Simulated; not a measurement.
**LaC2 (I4/mmm): phonon-mediated transition temperature**

What Tc do the phonons of LaC2 (I4/mmm) give, and how does it depend on μ*? The cell shown first is a relaxed one, from steps not shown here.

Main program and level: unnamed code; DFT LDA, scalar-relativistic, plane waves, PAW, in the first sound run; inputs show where later runs differ.

**Measured values to reproduce.**

For LaC2 (bulk crystal), “Superconductivity in La3Pt4” (2012, arxiv:1210.4624) quotes earlier work: superconducting transition temperature (literature Tc) 1.6 K.

Report form: the programs' logs are mostly left out.

## 1. The cell after earlier relaxation steps

It takes space group I4/mmm (No. 139, tetragonal). Conventional cell: a = 3.860 Å, b = 3.860 Å, c = 6.495 Å, α = 90.00°, β = 90.00°, γ = 90.00°. Nearest to La lie 10 C at 2.61 to 2.80 Å. C has 1 C at 1.28 Å and 5 La at 2.61 to 2.80 Å nearest. Farther neighbours are not listed.

## 2. Coupling and resistivity: LDA at its own relaxed cell

The run that gives the couplings also evaluates McMillan's and Allen and Dynes's formulas and, where asked, the Eliashberg equations, over a range of μ*.

Input file input.yaml:

```yaml
crystal:
  lattice:
    - [-1.9300136535, 1.9300136535, 3.247352677]
    - [1.9300136535, -1.9300136535, 3.247352677]
    - [1.9300136535, 1.9300136535, -3.247352677]
  atoms:
    - { symbol: La, position: [0.0, 0.0, 0.0] }
    - { symbol: C, position: [0.4011082156, 0.4011082156, 0.0] }
    - { symbol: C, position: [0.5988917844, 0.5988917844, 0.0] }
kpoints:
  mp_grid: { grid: [9, 9, 9] }
hamiltonian:
  xc: lda
scf:
  occupations: { method: methfessel_paxton, width: 0.2 }
output:
  eigenvalues: true
phonons:
  method: dfpt
  qmesh: [3, 3, 3]
  temperatures: { t_max: 1000, t_step: 50 }
  qpath:
    path:
      - [[0.0, 0.0, 0.0], [0.0, 0.0, 0.5], [0.25, 0.25, 0.25], [0.0, 0.5, 0.0], [0.0, 0.0, 0.0], [0.5, 0.5, -0.5], [0.33830837, 0.66169163, -0.33830837]]
      - [[-0.33830837, 0.33830837, 0.33830837], [0.0, 0.0, 0.0]]
      - [[0.0, 0.0, 0.5], [-0.17661674, 0.17661674, 0.5]]
      - [[0.5, 0.5, -0.17661674], [0.5, 0.5, -0.5]]
    npoints: 10
  electrical_resistivity:
    mesh: [12, 12, 12]
    temperatures: [20.0, 50.0, 80.0, 100.0, 150.0, 200.0, 273.0, 300.0, 400.0, 500.0, 600.0, 800.0]
  superconductivity: { mesh: [12, 12, 12], eliashberg_equations: false }
```

The run is started by

```console
$ dft run input.yaml --threads 8 --pin off --max-ram 16384MiB --backend cpu --events-out ev --progress --plain --runs-dir out
```

Elapsed: 6.3 min, on 8 threads of Arm Neoverse V1, shared host; peak memory 4.6 GiB; 49 min of CPU time.

Numbers from this step:

| Quantity | Value |
| --- | --- |
| volume per atom | 16.13 Å³ |
| metallic on mesh | yes |
| gap on the k-mesh | 0 eV |
| zero point energy | 0.2216 eV/cell |
| share of imaginary modes in the plain interpolation between solved wavevectors | 0 |
| highest frequency, solved or plainly interpolated | 1686 cm⁻¹ |
| Debye temperature (second moment) | 1114 K |
| resistivity at 300 K | 16.16 μΩ cm, mean of the axes |
| coupling constant λ | 0.4838 |
| density of states at the Fermi level | 0.5184 states/eV a spin and cell |
| log mean phonon energy ħω_log | 21.41 meV |
| transport coupling constant λ_tr | 0.5109, 0.5109, 0.4569 (xx, yy, zz) |
| Drude plasma energy | 5.327, 5.327, 6.296 eV (xx, yy, zz) |
| resistivity times mean free path | 14.23, 14.23, 9.973 × 10⁻¹⁶ Ω m² (xx, yy, zz) |
| second-moment phonon energy ħω₂ | 42.72 meV |

Transition temperatures:

| μ* | McMillan Tc (K) | Allen–Dynes Tc (K) |
| --- | --- | --- |
| 0.08 | 3.56 | 3.66 |
| 0.1 | 2.64 | 2.71 |
| 0.12 | 1.87 | 1.91 |
| 0.13 | 1.54 | 1.57 |
| 0.14 | 1.25 | 1.27 |
| 0.16 | 0.77 | 0.784 |
| 0.2 | 0.21 | 0.213 |

## 3. Coupling and resistivity: PseudoDojo files

Another set of potentials is tried, at its own relaxed cell, which can differ from that of the runs before.

This step: DFT PBEsol, scalar-relativistic, plane waves, PseudoDojo norm-conserving pseudopotentials.

Input file input.yaml:

```yaml
crystal:
  lattice:
    - [-1.9459359485, 1.9459359485, 3.264424283]
    - [1.9459359485, -1.9459359485, 3.264424283]
    - [1.9459359485, 1.9459359485, -3.264424283]
  atoms:
    - { symbol: La, position: [0.0, 0.0, 0.0] }
    - { symbol: C, position: [0.4007377833, 0.4007377833, 0.0] }
    - { symbol: C, position: [0.5992622167, 0.5992622167, 0.0] }
kpoints:
  mp_grid: { grid: [9, 9, 9] }
hamiltonian:
  xc: pbesol
  pseudopotentials: { kind: nc, accuracy: standard }
scf:
  occupations: { method: methfessel_paxton, width: 0.2 }
output:
  eigenvalues: true
phonons:
  method: dfpt
  qmesh: [3, 3, 3]
  temperatures: { t_max: 1000, t_step: 50 }
  qpath:
    path:
      - [[0.0, 0.0, 0.0], [0.0, 0.0, 0.5], [0.25, 0.25, 0.25], [0.0, 0.5, 0.0], [0.0, 0.0, 0.0], [0.5, 0.5, -0.5], [0.33883496, 0.66116504, -0.33883496]]
      - [[-0.33883496, 0.33883496, 0.33883496], [0.0, 0.0, 0.0]]
      - [[0.0, 0.0, 0.5], [-0.17766991, 0.17766991, 0.5]]
      - [[0.5, 0.5, -0.17766991], [0.5, 0.5, -0.5]]
    npoints: 10
  electrical_resistivity:
    mesh: [12, 12, 12]
    temperatures: [20.0, 50.0, 80.0, 100.0, 150.0, 200.0, 273.0, 300.0, 400.0, 500.0, 600.0, 800.0]
  superconductivity: { mesh: [12, 12, 12], eliashberg_equations: false }
```

Elapsed: 14 min, on 8 threads; peak memory 5.7 GiB.

Numbers from this step:

```yaml
volume_per_atom: 16.48 Å³
zero_point_energy: 0.2172 eV/cell
highest_frequency_solved_or_plainly_interpolated: 1650 cm⁻¹
debye_temperature_second_moment: 1091 K
resistivity_at_300_k: 17.23 μΩ cm, mean of the axes
coupling_constant_lambda: 0.4889
density_of_states_at_the_fermi_level: 0.5169 states/eV a spin and cell
log_mean_phonon_energy_omega_log: 20.91 meV
transport_coupling_constant_lambda_tr: 0.522, 0.522, 0.465 (xx, yy, zz)
drude_plasma_energy: 5.232, 5.232, 6.276 eV (xx, yy, zz)
resistivity_times_mean_free_path: 14.68, 14.68, 10.05 × 10⁻¹⁶ Ω m² (xx, yy, zz)
second_moment_phonon_energy_omega: 41.84 meV
```

Transition temperatures:

| μ* | McMillan Tc (K) | Allen–Dynes Tc (K) |
| --- | --- | --- |
| 0.08 | 3.61 | 3.71 |
| 0.1 | 2.7 | 2.76 |
| 0.12 | 1.92 | 1.97 |
| 0.13 | 1.59 | 1.62 |
| 0.14 | 1.29 | 1.32 |
| 0.16 | 0.809 | 0.824 |
| 0.2 | 0.229 | 0.233 |

## 4. Electron–phonon run: finite displacements

Finite displacements in a supercell are the other road to force constants and couplings; here with the base functional.

This step: DFT PBEsol, scalar-relativistic, plane waves, PAW.

Input file input.yaml:

```yaml
crystal:
  lattice:
    - [-1.9458893432, 1.9458893432, 3.264882709]
    - [1.9458893432, -1.9458893432, 3.264882709]
    - [1.9458893432, 1.9458893432, -3.264882709]
  atoms:
    - { symbol: La, position: [0.0, 0.0, 0.0] }
    - { symbol: C, position: [0.4009399493, 0.4009399493, 0.0] }
    - { symbol: C, position: [0.5990600507, 0.5990600507, 0.0] }
kpoints:
  mp_grid: { grid: [9, 9, 9] }
hamiltonian:
  xc: pbesol
scf:
  occupations: { method: methfessel_paxton, width: 0.2 }
output:
  eigenvalues: true
phonons:
  method: fd
  supercell: [3, 3, 3]
  temperatures: { t_max: 1000, t_step: 50 }
  qpath:
    path:
      - [[0.0, 0.0, 0.0], [0.0, 0.0, 0.5], [0.25, 0.25, 0.25], [0.0, 0.5, 0.0], [0.0, 0.0, 0.0], [0.5, 0.5, -0.5], [0.33880576, 0.66119424, -0.33880576]]
      - [[-0.33880576, 0.33880576, 0.33880576], [0.0, 0.0, 0.0]]
      - [[0.0, 0.0, 0.5], [-0.17761151, 0.17761151, 0.5]]
      - [[0.5, 0.5, -0.17761151], [0.5, 0.5, -0.5]]
    npoints: 10
  electrical_resistivity:
    mesh: [12, 12, 12]
    temperatures: [20.0, 50.0, 80.0, 100.0, 150.0, 200.0, 273.0, 300.0, 400.0, 500.0, 600.0, 800.0]
  superconductivity: { mesh: [12, 12, 12], eliashberg_equations: false }
```

Elapsed: 14 min, on 8 threads; peak memory 12 GiB; 1.8 h of CPU time.

Numbers from this step:

```yaml
zero_point_energy: 0.2174 eV/cell
highest_frequency_solved_or_plainly_interpolated: 1654 cm⁻¹
debye_temperature_second_moment: 1093 K
coupling_constant_lambda: 0.4903
density_of_states_at_the_fermi_level: 0.5197 states/eV a spin and cell
log_mean_phonon_energy_omega_log: 20.88 meV
transport_coupling_constant_lambda_tr: 0.5231, 0.5231, 0.4666 (xx, yy, zz)
drude_plasma_energy: 5.24, 5.24, 6.269 eV (xx, yy, zz)
resistivity_times_mean_free_path: 14.62, 14.62, 10.05 × 10⁻¹⁶ Ω m² (xx, yy, zz)
second_moment_phonon_energy_omega: 41.80 meV
```

Transition temperatures:

| μ* | McMillan Tc (K) | Allen–Dynes Tc (K) |
| --- | --- | --- |
| 0.08 | 3.64 | 3.74 |
| 0.1 | 2.72 | 2.79 |
| 0.12 | 1.95 | 1.99 |
| 0.13 | 1.61 | 1.65 |
| 0.14 | 1.31 | 1.34 |
| 0.16 | 0.824 | 0.839 |
| 0.2 | 0.236 | 0.24 |

The Eliashberg function α²F has structure finer than the step of the table below, so its rows give means over 5 meV, whole bins alone (the curve runs from 0.801 to 204 meV). Peaks (meV: height): α²F 13.6: 0.310, 36.1: 0.356, 42.5: 0.592, 196.3: 0.365; α²F tr 13.6: 0.396, 36.1: 0.330, 42.5: 0.610, 196.3: 0.509.

The Eliashberg function α²F by phonon energy; means over each step:

| phonon energy (meV) | α²F | α²F tr |
| --- | --- | --- |
| 5 | 0.0188 | 0.00947 |
| 10 | 0.113 | 0.120 |
| 15 | 0.167 | 0.204 |
| 20 | 6.4e-4 | 6.6e-4 |
| 25 | 0 | 0 |
| 30 | 0.00483 | 0.00367 |
| 35 | 0.240 | 0.227 |
| 40 | 0.309 | 0.322 |
| 45 | 0.322 | 0.327 |
| 50 | 0.00158 | 0.00157 |
| 55 | 0 | 0 |
| 60 | 0 | 0 |
| 65 | 0 | 0 |
| 70 | 0 | 0 |
| 75 | 0 | 0 |
| 80 | 0 | 0 |
| 85 | 0 | 0 |
| 90 | 0 | 0 |
| 95 | 0 | 0 |
| 100 | 0 | 0 |
| 105 | 0 | 0 |
| 110 | 0 | 0 |
| 115 | 0 | 0 |
| 120 | 0 | 0 |
| 125 | 0 | 0 |
| 130 | 0 | 0 |
| 135 | 0 | 0 |
| 140 | 0 | 0 |
| 145 | 0 | 0 |
| 150 | 0 | 0 |
| 155 | 0 | 0 |
| 160 | 0 | 0 |
| 165 | 0 | 0 |
| 170 | 0 | 0 |
| 175 | 0 | 0 |
| 180 | 0 | 0 |
| 185 | 0 | 0 |
| 190 | 0 | 0 |
| 195 | 0.123 | 0.170 |
| 200 | 0.0933 | 0.106 |

The Eliashberg function α²F has structure finer than the step of the table below, so its rows give means over 5 meV, whole bins alone (the curve runs from 0.801 to 204 meV). Peaks (meV: height): α²F 13.6: 0.310, 36.1: 0.356, 42.5: 0.592, 196.3: 0.365; La 13.6: 0.302; C 36.1: 0.342, 42.5: 0.584, 196.3: 0.365.

Eliashberg function α²F against phonon energy; means over each step:

| phonon energy (meV) | α²F | La | C |
| --- | --- | --- | --- |
| 5 | 0.0188 | 0.0165 | 0.00238 |
| 10 | 0.113 | 0.106 | 0.00678 |
| 15 | 0.167 | 0.163 | 0.00439 |
| 20 | 6.4e-4 | 6.3e-4 | 9.3e-6 |
| 25 | 0 | 0 | 0 |
| 30 | 0.00483 | 5.9e-4 | 0.00424 |
| 35 | 0.240 | 0.0128 | 0.227 |
| 40 | 0.309 | 0.00457 | 0.305 |
| 45 | 0.322 | 0.00367 | 0.318 |
| 50 | 0.00158 | 0 | 0.00158 |
| 55 | 0 | 0 | 0 |
| 60 | 0 | 0 | 0 |
| 65 | 0 | 0 | 0 |
| 70 | 0 | 0 | 0 |
| 75 | 0 | 0 | 0 |
| 80 | 0 | 0 | 0 |
| 85 | 0 | 0 | 0 |
| 90 | 0 | 0 | 0 |
| 95 | 0 | 0 | 0 |
| 100 | 0 | 0 | 0 |
| 105 | 0 | 0 | 0 |
| 110 | 0 | 0 | 0 |
| 115 | 0 | 0 | 0 |
| 120 | 0 | 0 | 0 |
| 125 | 0 | 0 | 0 |
| 130 | 0 | 0 | 0 |
| 135 | 0 | 0 | 0 |
| 140 | 0 | 0 | 0 |
| 145 | 0 | 0 | 0 |
| 150 | 0 | 0 | 0 |
| 155 | 0 | 0 | 0 |
| 160 | 0 | 0 | 0 |
| 165 | 0 | 0 | 0 |
| 170 | 0 | 0 | 0 |
| 175 | 0 | 0 | 0 |
| 180 | 0 | 0 | 0 |
| 185 | 0 | 0 | 0 |
| 190 | 0 | 0 | 0 |
| 195 | 0.123 | 2.8e-5 | 0.123 |
| 200 | 0.0933 | 4.1e-6 | 0.0933 |

## 5. Summary of results

| Property | Result |
| --- | --- |
| meshes | supercell 3×3×3, k 9×9×9, scattering 12×12×12 |
| coupling constant λ | 0.490 |
| log mean phonon energy ħω_log | 20.9 meV |
| Allen–Dynes Tc at μ* = 0.1 | 2.79 K |
| Allen–Dynes Tc at μ* = 0.13 | 1.65 K |

In words: In the last run (PBEsol, finite displacements, supercell 3×3×3, k 9×9×9, scattering 12×12×12), with λ = 0.49 and ħω_log = 20.9 meV, Tc at μ* = 0.13 is 1.6 K by McMillan's formula and 1.6 K by Allen and Dynes's. Allen and Dynes's formula meets the measured 1.6 K at μ* near 0.13. Raising μ* from 0.10 to 0.16 lowers the Allen–Dynes value from 2.8 to 0.84 K. By the run's own test λ is not converged in the fine mesh: it moves by 19 % between the two finest. The run's transport test calls it not converged in the mesh; ρ(300 K) moves by 37 % in the component that moves most. λ of these runs moves by 18 to 19 % between their two finest meshes, and Tc by more, so small gaps between the runs or to the measured value rank nothing. In 3 of the runs shown, the last among them, the self-energy step met imaginary modes and the program fell back to plain Fourier phonons, a sign of a lattice near an instability that the q mesh may not hold. These meshes are coarse. Over the runs, λ takes the values 0.484, 0.489 and 0.490, in the order shown. μ* is a typed number, phonons are harmonic, and spin fluctuations are left out; at μ* = 0.13 McMillan's formula turns 1 % in λ into about 5.2 % in Tc.

Computed beside measured:

| quantity | measured | Allen–Dynes, LDA, q 3×3×3, fine 12×12×12 | Allen–Dynes, PBEsol, q 3×3×3, fine 12×12×12, PseudoDojo files | Allen–Dynes, PBEsol, q 3×3×3, fine 12×12×12, displacements |
| --- | --- | --- | --- | --- |
| superconducting transition temperature (μ* = 0.13) (kelvin) | 1.6 | 1.57 (-1.9 %) | 1.62 (+1.2 %) | 1.65 (+3.1 %) |

Measured values from arxiv:1210.4624 (2012).

**Verdict.** For the superconducting transition temperature, of the levels listed nearest comes Allen–Dynes, PBEsol, q 3×3×3, fine 12×12×12, PseudoDojo files (+1.2 %, good agreement) and farthest Allen–Dynes, PBEsol, q 3×3×3, fine 12×12×12, displacements (+3.1 %, good agreement). Limits of convergence are named above.

[Logs are printed without paths, hosts, clocks, repeated set-up lines and the standing remarks that a program may print on its own settings, such as how far it seeks lower states.]

[Hosts, paths, dates, database ids (printed as entryN), source tags and the programs' standing remarks are cut or masked in the printed files.]
